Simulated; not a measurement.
Entries from a set of simulations; values are calculated unless marked as measured.

**Glassy 56SnO2-44SiO2 (mol %) (855 atoms): geometry optimisation**

The cell holds 855 atoms: 160 Sn, 125 Si and 570 O. Cell: a = 22.679 Å, b = 22.679 Å, c = 22.679 Å, α = 90.0°, β = 90.0°, γ = 90.0°. 855 atoms (160 Sn, 125 Si, 570 O) placed at random at 4.29 g/cm^3, melted at 4000 K for 10 ps at fixed volume with the Morse and Coulomb pair potential with partial charges (Pedone, Malavasi, Menziani, Cormack and Segre, J. Phys. Chem. B 110, 11780 (2006)). Quenched from 1800 K to 300 K at 500 K/ps and fixed volume, held 10 ps at zero pressure, then minimised at fixed cell.; then relaxed.

```yaml
method: Kohn-Sham DFT, PBE, PAW (set soft_1), plane waves
program: unnamed code
settings_of_one_run: cutoff 420 eV, 1×1×1 k-mesh, fixed occupations, threads 32, repeats 1×1×1, PAW set soft 1
cost: 3 runs, 9.8 min in all on 1 × NVIDIA GB200 with 32 threads of Arm Neoverse V2, shared host (the runs of this entry)
notes: One k-point samples the zone, so gaps and level spacings can miss the band edges. The program’s warnings: xc potential rough in thin density. Between filled and empty levels lie 0.846 eV (at Γ alone); a semilocal functional tends to put such gaps too low. In a disordered cell it changes from sample to sample, and tail or defect levels can set it. Only the Γ point is sampled, in a cell whose shortest periodic width is 23 Å.
energy_change_in_the_relaxation: -46.61 meV/atom
r_m_s_displacement: 0.2463 Å
largest_displacement: 0.9367 Å
free_energy_per_atom: -1598.8719 eV/atom
pressure: 0.3679 GPa
r_m_s_force_component: 0.01331 eV/Å
spacing_of_highest_filled_and_lowest_empty_level: 0.8461 eV
wall_time_of_the_3_dft_runs: 9.8 min
```

Relaxation lowers the energy by 46.6 meV/atom and moves atoms by 0.25 Å r.m.s.; the r.m.s. force component goes from 0.72 to 0.013 eV/Å. By the final cutoffs 11 of 1360 bonded pairs parted and 33 joined. The relaxation stopped at its limit, so this isn't yet a minimum. From the first step to the last the energy fell by 39.849 eV, and the largest move was 0.94 Å (O625).

[Logs are printed without paths, hosts, clocks, repeated set-up lines and the standing remarks that a program may print on its own settings, such as how far it seeks lower states.]

[Hosts, paths, dates, database ids (printed as entryN), source tags and the programs' standing remarks are cut or masked in the printed files.]
